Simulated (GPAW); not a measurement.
CdS (Greenockite), treated twice.

The database entry behind the starting cell differs from later determinations by our own check (about 0.35 % long), so it need not match the best structure at ambient conditions.

```
Cd S
1.0
     4.15000    0.00000    0.00000
    -2.07500    3.59401    0.00000
     0.00000    0.00000    6.73700
Cd S
2 2
Direct
  0.33333 0.66667 0.00000
  0.66667 0.33333 0.50000
  0.33333 0.66667 0.37500
  0.66667 0.33333 0.87500
```

The cell and positions come from the Crystallography Open Database and are kept as given unless a step says otherwise.

The first (GPAW, G0W0 on PBE, PAW, 3×3×4 mesh, 299 bands, screening to 120 eV, Godby-Needs plasmon pole) moved the gap on the mesh from 1.18 eV to 2.08 eV.

What gap does the second give (GPAW, one-shot PBE0 on PBE, PAW, 3×3×4 mesh, static)?

2.89 eV, that is +0.81 eV from the first. A hybrid holds a fixed share of exchange, and no screening is computed.

The 3×3×4 mesh is coarse for this cell, which bears on the long-range parts of exchange and screening.

Measured cost of this study's runs, whether or not they are used above (GPAW, CdS, 4 atoms, cutoff 450 eV), all on 8 MPI ranks of Intel Xeon 6975P-C (Granite Rapids), shared host:

| run | level | k-mesh | bands | screening cutoff | frequencies | wall time |
| --- | --- | --- | --- | --- | --- | --- |
| SCF | PBE | 6×6×4 | – | – | – | 7.3 s |
| states at fixed density | PBE | 3×3×4 | 655 | – | – | 19 s |
| G0W0 | PBE | 3×3×4 | 299 | 120 eV | plasmon pole | 77 s |
| hybrid levels | PBE0 on PBE | 3×3×4 | – | – | – | 3.3 s |

Each time is that of one step. Some steps read the files of earlier runs, which need not all be listed here.

[Paths, hosts, dates, memory and timing lines, banners, echoed tables and standing remarks are left out of the program output.]

[Logs are printed without paths, hosts, clocks, repeated set-up lines and the standing remarks that a program may print on its own settings, such as how far it seeks lower states.]

[Runs of the session that timed out or met a known fault of the program may be left out.]

[Hosts, paths, dates, database ids (printed as entryN), source tags and the programs' standing remarks are cut or masked in the printed files.]
